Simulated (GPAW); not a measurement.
**AlAs: what the settings do to the optical spectrum**

Settings are changed, step by step, from a base run on AlAs.

Main program and level: GPAW 26.7.0; DFT, PBE, plane-wave PAW (GPAW data sets), scalar-relativistic, RPA, optical limit.

### Step 1. The starting structure

The structure is cubic, space group F-43m (No. 216). Conventional cell: a = 5.661 Å, b = 5.661 Å, c = 5.661 Å, α = 90.00°, β = 90.00°, γ = 90.00°. Nearest to As lie 4 Al at 2.45 Å. Nearest to Al lie 4 As at 2.45 Å. Farther neighbours are not listed.

As a file:

```cif
data_structure
_symmetry_space_group_name_H-M 'P 1'
_symmetry_Int_Tables_number 1
_cell_length_a 4.0028
_cell_length_b 4.0028
_cell_length_c 4.0028
_cell_angle_alpha 60.000
_cell_angle_beta 60.000
_cell_angle_gamma 60.000
_cell_volume 45.35
loop_
_atom_site_label
_atom_site_type_symbol
_atom_site_fract_x
_atom_site_fract_y
_atom_site_fract_z
_atom_site_occupancy
As1 As 0.75000 0.75000 0.75000 1
Al2 Al 0.00000 0.00000 0.00000 1
```

### Step 2. Dielectric function, RPA

Transitions between filled and empty bands, summed over the zone, give the optical response, so mesh, band count and broadening shape it.

The induced potential is part of this response.

The input, df.py:

```python
from gpaw.response.df import DielectricFunction

df = DielectricFunction('full.gpw', frequencies={'type': 'nonlinear', 'domega0': 0.03, 'omega2': 8},
                        ecut=50,
                        eta=0.15,
                        nbands=27,
                        txt='df.txt')
for direction in ['x']:
    df.get_dielectric_function(xc='RPA', direction=direction, filename=f'df_{direction}.csv')
```

Launch:

```
$ OMP_NUM_THREADS=1 python df.py
```

Numbers of over 12 decimals in the logs are rounded to 6 here.

The log of the run:

```text
Using integrator: PointIntegrator
NonLinearFrequencyDescriptor(from 0.000 to 47.973 eV, 460 points)
Nonperiodic BCs:  [False False False]
Using integrator: PointIntegrator
NonLinearFrequencyDescriptor(from 0.000 to 47.973 eV, 460 points)
Nonperiodic BCs:  [False False False]

Calculating chi0 body with:
    Ground state adapter containing:
    Number of spins: 1
    Number of kpoints: 1331
    Number of irreducible kpoints: 56
    Number of completely occupied states: 4
    Number of partially occupied states: 4

    Linear response parametrization:
    q_c: [0.0, 0.0, 0.0]
[...]
Calculating chi0 optical extensions with:
    Ground state adapter containing:
    Number of spins: 1
    Number of kpoints: 1331
    Number of irreducible kpoints: 56
    Number of completely occupied states: 4
    Number of partially occupied states: 4

    Linear response parametrization:
    Number of frequency points: 460
    Planewave cutoff: 50.0
    Number of bands: 27
    Number of planewaves: 27
    Broadening (eta): 0.15
Integrating chi0 head and wings.

Symmetries of q_c:
    Direct symmetries (Uq -> q): 24
    Indirect symmetries (TUq -> q): 24
In total 48 allowed symmetries.

56 groups of equivalent kpoints. 95.792637% reduction.

Integral kind: spectral function wings
```

It took 3.6 s on 1 thread of Intel Xeon 6975P-C (Granite Rapids), shared host; peak memory 0.22 GiB.

This step gave:

* electronic dielectric constant ε∞, mean over x, y and z (by symmetry where fewer were run): 8.812
* main peak of Im epsilon, first axis: 4.255 eV

Values under the direct gap are tails of Lorentzian lines. Table of Im ε, E ∥ x by photon energy; read off at these points:

```
photon energy (eV)  Im ε, E ∥ x
              0.00            0
              0.50       0.0682
              1.00        0.155
              1.50        0.306
              2.00         1.02
              2.50         1.66
              3.00         7.27
              3.50         10.6
              4.00         17.3
              4.24         22.9
              4.50         16.7
              5.00         14.1
              5.50         11.9
              6.00         5.85
              6.50         5.31
              7.00         4.80
              7.50         3.39
              8.00         3.04
              8.50         2.09
              9.00         2.13
              9.50         1.54
             10.00         1.77
             10.50         1.11
             11.00         1.03
             11.50        0.661
             12.00        0.668
             12.50        0.474
             13.00        0.439
             13.50        0.343
```

The Im ε, E ∥ x has its highest peak at 4.24 eV. 

### Step 3. Scissors of 0.4 eV

The gap is opened by hand; the transitions move up and the static response falls.

Edit df.py of step 2 so:

```diff
@@ -6,2 +6,3 @@
                         nbands=27,
+                        eshift=0.4,
                         txt='df.txt')
```

Launch:

```
$ OMP_NUM_THREADS=1 python df.py
```

The log of the run:

```text
Using integrator: PointIntegrator
NonLinearFrequencyDescriptor(from 0.000 to 47.973 eV, 460 points)
Nonperiodic BCs:  [False False False]
Using integrator: PointIntegrator
NonLinearFrequencyDescriptor(from 0.000 to 47.973 eV, 460 points)
Nonperiodic BCs:  [False False False]

Calculating chi0 body with:
    Ground state adapter containing:
    Number of spins: 1
    Number of kpoints: 1331
    Number of irreducible kpoints: 56
    Number of completely occupied states: 4
    Number of partially occupied states: 4

    Linear response parametrization:
    q_c: [0.0, 0.0, 0.0]
[...]
Calculating chi0 optical extensions with:
    Ground state adapter containing:
    Number of spins: 1
    Number of kpoints: 1331
    Number of irreducible kpoints: 56
    Number of completely occupied states: 4
    Number of partially occupied states: 4

    Linear response parametrization:
    Number of frequency points: 460
    Planewave cutoff: 50.0
    Number of bands: 27
    Number of planewaves: 27
    Broadening (eta): 0.15
Integrating chi0 head and wings.

Symmetries of q_c:
    Direct symmetries (Uq -> q): 24
    Indirect symmetries (TUq -> q): 24
In total 48 allowed symmetries.

56 groups of equivalent kpoints. 95.792637% reduction.

Integral kind: spectral function wings
```

The job ended after 3.4 s (1 thread; peak memory 0.22 GiB).

Numbers from this step:

- electronic dielectric constant ε∞, mean over x, y and z (by symmetry where fewer were run): 8.189
- main peak of Im epsilon, first axis: 4.655 eV

The runs together. The Im ε by photon energy; read off at these points:

| photon energy (eV) | base run | scissors of 0.4 eV |
| --- | --- | --- |
| 0.00 | 0 | 0 |
| 0.50 | 0.0682 | 0.0502 |
| 1.00 | 0.155 | 0.110 |
| 1.50 | 0.306 | 0.198 |
| 2.00 | 1.02 | 0.375 |
| 2.50 | 1.66 | 1.18 |
| 3.00 | 7.27 | 2.44 |
| 3.50 | 10.6 | 7.93 |
| 4.00 | 17.3 | 11.4 |
| 4.24 | 22.9 | 14.6 |
| 4.50 | 16.7 | 19.5 |
| 4.65 | 13.0 | 23.0 |
| 5.00 | 14.1 | 13.8 |
| 5.50 | 11.9 | 13.3 |
| 6.00 | 5.85 | 10.1 |
| 6.50 | 5.31 | 5.90 |
| 7.00 | 4.80 | 4.71 |
| 7.50 | 3.39 | 4.72 |
| 8.00 | 3.04 | 3.38 |
| 8.50 | 2.09 | 2.67 |
| 9.00 | 2.13 | 2.10 |
| 9.50 | 1.54 | 2.19 |
| 10.00 | 1.77 | 1.50 |
| 10.50 | 1.11 | 1.63 |
| 11.00 | 1.03 | 1.07 |
| 11.50 | 0.661 | 1.05 |
| 12.00 | 0.668 | 0.634 |
| 12.50 | 0.474 | 0.636 |
| 13.00 | 0.439 | 0.450 |
| 13.50 | 0.343 | 0.409 |

ε∞ goes from 8.81 to 8.19 and the main peak goes from 4.25 to 4.66 eV, at about the same cost.

### Step 4. Scissors of 0.8 eV

A scissors shift moves all empty bands up rigidly, as a cheap stand-in for the quasiparticle correction.

Edit df.py of step 3 so:

```diff
@@ -6,3 +6,3 @@
                         nbands=27,
-                        eshift=0.4,
+                        eshift=0.8,
                         txt='df.txt')
```

Launch:

```
$ OMP_NUM_THREADS=1 python df.py
```

The log of the run:

```text
Using integrator: PointIntegrator
NonLinearFrequencyDescriptor(from 0.000 to 47.973 eV, 460 points)
Nonperiodic BCs:  [False False False]
Using integrator: PointIntegrator
NonLinearFrequencyDescriptor(from 0.000 to 47.973 eV, 460 points)
Nonperiodic BCs:  [False False False]

Calculating chi0 body with:
    Ground state adapter containing:
    Number of spins: 1
    Number of kpoints: 1331
    Number of irreducible kpoints: 56
    Number of completely occupied states: 4
    Number of partially occupied states: 4

    Linear response parametrization:
    q_c: [0.0, 0.0, 0.0]
[...]
Calculating chi0 optical extensions with:
    Ground state adapter containing:
    Number of spins: 1
    Number of kpoints: 1331
    Number of irreducible kpoints: 56
    Number of completely occupied states: 4
    Number of partially occupied states: 4

    Linear response parametrization:
    Number of frequency points: 460
    Planewave cutoff: 50.0
    Number of bands: 27
    Number of planewaves: 27
    Broadening (eta): 0.15
Integrating chi0 head and wings.

Symmetries of q_c:
    Direct symmetries (Uq -> q): 24
    Indirect symmetries (TUq -> q): 24
In total 48 allowed symmetries.

56 groups of equivalent kpoints. 95.792637% reduction.

Integral kind: spectral function wings
```

Elapsed: 3.4 s, on 1 thread; peak memory 0.22 GiB.

Numbers from this step:

```
electronic dielectric constant ε∞, mean over x, y and z (by symmetry where fewer were run) : 7.663
main peak of Im epsilon, first axis                                                        : 5.053 eV
```

The runs together. The Im ε by photon energy; read off at these points:

```
photon energy (eV)  base run  scissors of 0.8 eV
              0.00         0                   0
              0.50    0.0682              0.0383
              1.00     0.155              0.0823
              1.50     0.306               0.141
              2.00      1.02               0.235
              2.50      1.66               0.456
              3.00      7.27                1.09
              3.50      10.6                3.57
              4.00      17.3                7.51
              4.24      22.9                9.36
              4.50      16.7                12.0
              5.00      14.1                22.5
              5.08      13.5                23.0
              5.50      11.9                12.8
              6.00      5.85                12.2
              6.50      5.31                8.04
              7.00      4.80                6.21
              7.50      3.39                4.54
              8.00      3.04                4.30
              8.50      2.09                3.52
              9.00      2.13                2.42
              9.50      1.54                2.14
             10.00      1.77                2.13
             10.50      1.11                1.51
             11.00      1.03                1.40
             11.50     0.661               0.984
             12.00     0.668               0.994
             12.50     0.474               0.662
             13.00     0.439               0.607
             13.50     0.343               0.464
```

ε∞ goes from 8.81 to 7.66 and the main peak goes from 4.25 to 5.05 eV, at about the same cost.

### Step 5. Scissors of 1.2 eV

Edit df.py of step 4 so:

```diff
@@ -6,3 +6,3 @@
                         nbands=27,
-                        eshift=0.8,
+                        eshift=1.2,
                         txt='df.txt')
```

Launch:

```
$ OMP_NUM_THREADS=1 python df.py
```

The log of the run:

```text
Using integrator: PointIntegrator
NonLinearFrequencyDescriptor(from 0.000 to 47.973 eV, 460 points)
Nonperiodic BCs:  [False False False]
Using integrator: PointIntegrator
NonLinearFrequencyDescriptor(from 0.000 to 47.973 eV, 460 points)
Nonperiodic BCs:  [False False False]

Calculating chi0 body with:
    Ground state adapter containing:
    Number of spins: 1
    Number of kpoints: 1331
    Number of irreducible kpoints: 56
    Number of completely occupied states: 4
    Number of partially occupied states: 4

    Linear response parametrization:
    q_c: [0.0, 0.0, 0.0]
[...]
Calculating chi0 optical extensions with:
    Ground state adapter containing:
    Number of spins: 1
    Number of kpoints: 1331
    Number of irreducible kpoints: 56
    Number of completely occupied states: 4
    Number of partially occupied states: 4

    Linear response parametrization:
    Number of frequency points: 460
    Planewave cutoff: 50.0
    Number of bands: 27
    Number of planewaves: 27
    Broadening (eta): 0.15
Integrating chi0 head and wings.

Symmetries of q_c:
    Direct symmetries (Uq -> q): 24
    Indirect symmetries (TUq -> q): 24
In total 48 allowed symmetries.

56 groups of equivalent kpoints. 95.792637% reduction.

Integral kind: spectral function wings
```

Run time: 3.7 s. Hardware: 1 thread; peak memory 0.22 GiB.

This step gave:

| Quantity | Value |
| --- | --- |
| electronic dielectric constant ε∞, mean over x, y and z (by symmetry where fewer were run) | 7.217 |
| main peak of Im epsilon, first axis | 5.455 eV |

The runs together. The Im ε by photon energy; read off at these points:

| photon energy (eV) | base run | scissors of 1.2 eV |
| --- | --- | --- |
| 0.00 | 0 | 0 |
| 0.50 | 0.0682 | 0.0300 |
| 1.00 | 0.155 | 0.0637 |
| 1.50 | 0.306 | 0.106 |
| 2.00 | 1.02 | 0.167 |
| 2.50 | 1.66 | 0.271 |
| 3.00 | 7.27 | 0.571 |
| 3.50 | 10.6 | 1.11 |
| 4.00 | 17.3 | 4.37 |
| 4.24 | 22.9 | 7.74 |
| 4.50 | 16.7 | 7.33 |
| 5.00 | 14.1 | 13.8 |
| 5.50 | 11.9 | 22.6 |
| 6.00 | 5.85 | 13.1 |
| 6.50 | 5.31 | 11.9 |
| 7.00 | 4.80 | 7.00 |
| 7.50 | 3.39 | 6.34 |
| 8.00 | 3.04 | 4.51 |
| 8.50 | 2.09 | 3.92 |
| 9.00 | 2.13 | 3.65 |
| 9.50 | 1.54 | 2.20 |
| 10.00 | 1.77 | 2.17 |
| 10.50 | 1.11 | 1.92 |
| 11.00 | 1.03 | 1.63 |
| 11.50 | 0.661 | 1.23 |
| 12.00 | 0.668 | 0.951 |
| 12.50 | 0.474 | 0.898 |
| 13.00 | 0.439 | 0.702 |
| 13.50 | 0.343 | 0.584 |

ε∞ goes from 8.81 to 7.22 and the main peak goes from 4.25 to 5.46 eV, at about the same cost.

### Step 6. Scissors of 1.6 eV

Edit df.py of step 5 so:

```diff
@@ -6,3 +6,3 @@
                         nbands=27,
-                        eshift=1.2,
+                        eshift=1.6,
                         txt='df.txt')
```

Launch:

```
$ OMP_NUM_THREADS=1 python df.py
```

The log of the run:

```text
Using integrator: PointIntegrator
NonLinearFrequencyDescriptor(from 0.000 to 47.973 eV, 460 points)
Nonperiodic BCs:  [False False False]
Using integrator: PointIntegrator
NonLinearFrequencyDescriptor(from 0.000 to 47.973 eV, 460 points)
Nonperiodic BCs:  [False False False]

Calculating chi0 body with:
    Ground state adapter containing:
    Number of spins: 1
    Number of kpoints: 1331
    Number of irreducible kpoints: 56
    Number of completely occupied states: 4
    Number of partially occupied states: 4

    Linear response parametrization:
    q_c: [0.0, 0.0, 0.0]
[...]
Calculating chi0 optical extensions with:
    Ground state adapter containing:
    Number of spins: 1
    Number of kpoints: 1331
    Number of irreducible kpoints: 56
    Number of completely occupied states: 4
    Number of partially occupied states: 4

    Linear response parametrization:
    Number of frequency points: 460
    Planewave cutoff: 50.0
    Number of bands: 27
    Number of planewaves: 27
    Broadening (eta): 0.15
Integrating chi0 head and wings.

Symmetries of q_c:
    Direct symmetries (Uq -> q): 24
    Indirect symmetries (TUq -> q): 24
In total 48 allowed symmetries.

56 groups of equivalent kpoints. 95.792637% reduction.

Integral kind: spectral function wings
```

Elapsed: 3.6 s, on 1 thread; peak memory 0.22 GiB.

Numbers from this step:

```
electronic dielectric constant ε∞, mean over x, y and z (by symmetry where fewer were run) : 6.828
main peak of Im epsilon, first axis                                                        : 5.855 eV
```

The runs together. Im ε against photon energy; read off at these points:

| photon energy (eV) | base run | scissors of 1.6 eV |
| --- | --- | --- |
| 0.00 | 0 | 0 |
| 0.50 | 0.0682 | 0.0240 |
| 1.00 | 0.155 | 0.0505 |
| 1.50 | 0.306 | 0.0826 |
| 2.00 | 1.02 | 0.126 |
| 2.50 | 1.66 | 0.191 |
| 3.00 | 7.27 | 0.310 |
| 3.50 | 10.6 | 0.764 |
| 4.00 | 17.3 | 1.30 |
| 4.24 | 22.9 | 2.90 |
| 4.50 | 16.7 | 5.51 |
| 5.00 | 14.1 | 8.48 |
| 5.50 | 11.9 | 15.8 |
| 5.87 | 6.47 | 23.1 |
| 6.00 | 5.85 | 20.0 |
| 6.50 | 5.31 | 14.0 |
| 7.00 | 4.80 | 12.3 |
| 7.50 | 3.39 | 6.39 |
| 8.00 | 3.04 | 6.18 |
| 8.50 | 2.09 | 4.73 |
| 9.00 | 2.13 | 3.63 |
| 9.50 | 1.54 | 3.51 |
| 10.00 | 1.77 | 2.10 |
| 10.50 | 1.11 | 2.17 |
| 11.00 | 1.03 | 1.72 |
| 11.50 | 0.661 | 1.79 |
| 12.00 | 0.668 | 1.15 |
| 12.50 | 0.474 | 1.00 |
| 13.00 | 0.439 | 0.783 |
| 13.50 | 0.343 | 0.715 |

ε∞ goes from 8.81 to 6.83 and the main peak goes from 4.25 to 5.86 eV, at about the same cost.

### Step 7. Scissors of 2 eV

Edit df.py of step 6 so:

```diff
@@ -6,3 +6,3 @@
                         nbands=27,
-                        eshift=1.6,
+                        eshift=2.0,
                         txt='df.txt')
```

Launch:

```
$ OMP_NUM_THREADS=1 python df.py
```

The log of the run:

```text
Using integrator: PointIntegrator
NonLinearFrequencyDescriptor(from 0.000 to 47.973 eV, 460 points)
Nonperiodic BCs:  [False False False]
Using integrator: PointIntegrator
NonLinearFrequencyDescriptor(from 0.000 to 47.973 eV, 460 points)
Nonperiodic BCs:  [False False False]

Calculating chi0 body with:
    Ground state adapter containing:
    Number of spins: 1
    Number of kpoints: 1331
    Number of irreducible kpoints: 56
    Number of completely occupied states: 4
    Number of partially occupied states: 4

    Linear response parametrization:
    q_c: [0.0, 0.0, 0.0]
[...]
Calculating chi0 optical extensions with:
    Ground state adapter containing:
    Number of spins: 1
    Number of kpoints: 1331
    Number of irreducible kpoints: 56
    Number of completely occupied states: 4
    Number of partially occupied states: 4

    Linear response parametrization:
    Number of frequency points: 460
    Planewave cutoff: 50.0
    Number of bands: 27
    Number of planewaves: 27
    Broadening (eta): 0.15
Integrating chi0 head and wings.

Symmetries of q_c:
    Direct symmetries (Uq -> q): 24
    Indirect symmetries (TUq -> q): 24
In total 48 allowed symmetries.

56 groups of equivalent kpoints. 95.792637% reduction.

Integral kind: spectral function wings
```

Elapsed: 4 s, on 1 thread; peak memory 0.22 GiB.

Read-outs, printed or worked out from the files:

```
electronic dielectric constant ε∞, mean over x, y and z (by symmetry where fewer were run) : 6.490
main peak of Im epsilon, first axis                                                        : 6.254 eV
```

The runs together. Im ε against photon energy; read off at these points:

| photon energy (eV) | base run | scissors of 2 eV |
| --- | --- | --- |
| 0.00 | 0 | 0 |
| 0.50 | 0.0682 | 0.0196 |
| 1.00 | 0.155 | 0.0409 |
| 1.50 | 0.306 | 0.0659 |
| 2.00 | 1.02 | 0.0980 |
| 2.50 | 1.66 | 0.143 |
| 3.00 | 7.27 | 0.214 |
| 3.50 | 10.6 | 0.355 |
| 4.00 | 17.3 | 1.06 |
| 4.24 | 22.9 | 1.09 |
| 4.50 | 16.7 | 1.71 |
| 5.00 | 14.1 | 7.28 |
| 5.50 | 11.9 | 10.6 |
| 6.00 | 5.85 | 17.4 |
| 6.23 | 6.21 | 23.1 |
| 6.50 | 5.31 | 16.9 |
| 7.00 | 4.80 | 14.2 |
| 7.50 | 3.39 | 12.1 |
| 8.00 | 3.04 | 5.98 |
| 8.50 | 2.09 | 5.44 |
| 9.00 | 2.13 | 4.89 |
| 9.50 | 1.54 | 3.50 |
| 10.00 | 1.77 | 3.14 |
| 10.50 | 1.11 | 2.16 |
| 11.00 | 1.03 | 2.21 |
| 11.50 | 0.661 | 1.60 |
| 12.00 | 0.668 | 1.84 |
| 12.50 | 0.474 | 1.15 |
| 13.00 | 0.439 | 1.08 |
| 13.50 | 0.343 | 0.691 |

ε∞ goes from 8.81 to 6.49 and the main peak goes from 4.25 to 6.25 eV, at about the same cost.

### Step 8. Runs side by side

Times are for 1 thread of Intel Xeon 6975P-C (Granite Rapids), shared host. The runs compared:

```csv
no.,run,"electronic dielectric constant ε∞, mean over x, y and z (by symmetry where fewer were run)","main peak of Im epsilon, first axis (eV)",time,memory (GiB)
1,"dielectric function, RPA",8.812,4.255,3.6 s,0.22
2,scissors of 0.4 eV,8.189,4.655,3.4 s,0.22
3,scissors of 0.8 eV,7.663,5.053,3.4 s,0.22
4,scissors of 1.2 eV,7.217,5.455,3.7 s,0.22
5,scissors of 1.6 eV,6.828,5.855,3.6 s,0.22
6,scissors of 2 eV,6.490,6.254,4 s,0.22
```

### Step 9. Results

```json
{
  "electronic dielectric constant ε∞, mean over x, y and z (by symmetry where fewer were run) (RPA)": "8.81",
  "main peak of Im epsilon, first axis": "4.25 eV"
}
```

In words: ε∞ moves most in “scissors of 2 eV” (-26 %), “scissors of 1.6 eV” (-23 %) and “scissors of 1.2 eV” (-18 %). Local fields change the static value along x from 9.86 to 8.81 (-11 %). Across the runs of step 8 the electronic dielectric constant ε∞, mean over x, y and z (by symmetry where fewer were run) runs from 6.49 (scissors of 2 eV) to 8.81 (dielectric function, RPA). Excitons and phonon-assisted transitions are missing; PBE gaps are as a rule too small, which pulls the onset down and ε∞ up. The sum runs over mesh points, so small or evenly spaced maxima can still be ripples of the mesh.

[Machine, clock and banner lines and Python warnings are left out of the logs.]

[Logs are printed without paths, hosts, clocks, repeated set-up lines and the standing remarks that a program may print on its own settings, such as how far it seeks lower states.]

[Hosts, paths, dates, database ids (printed as entryN), source tags and the programs' standing remarks are cut or masked in the printed files.]
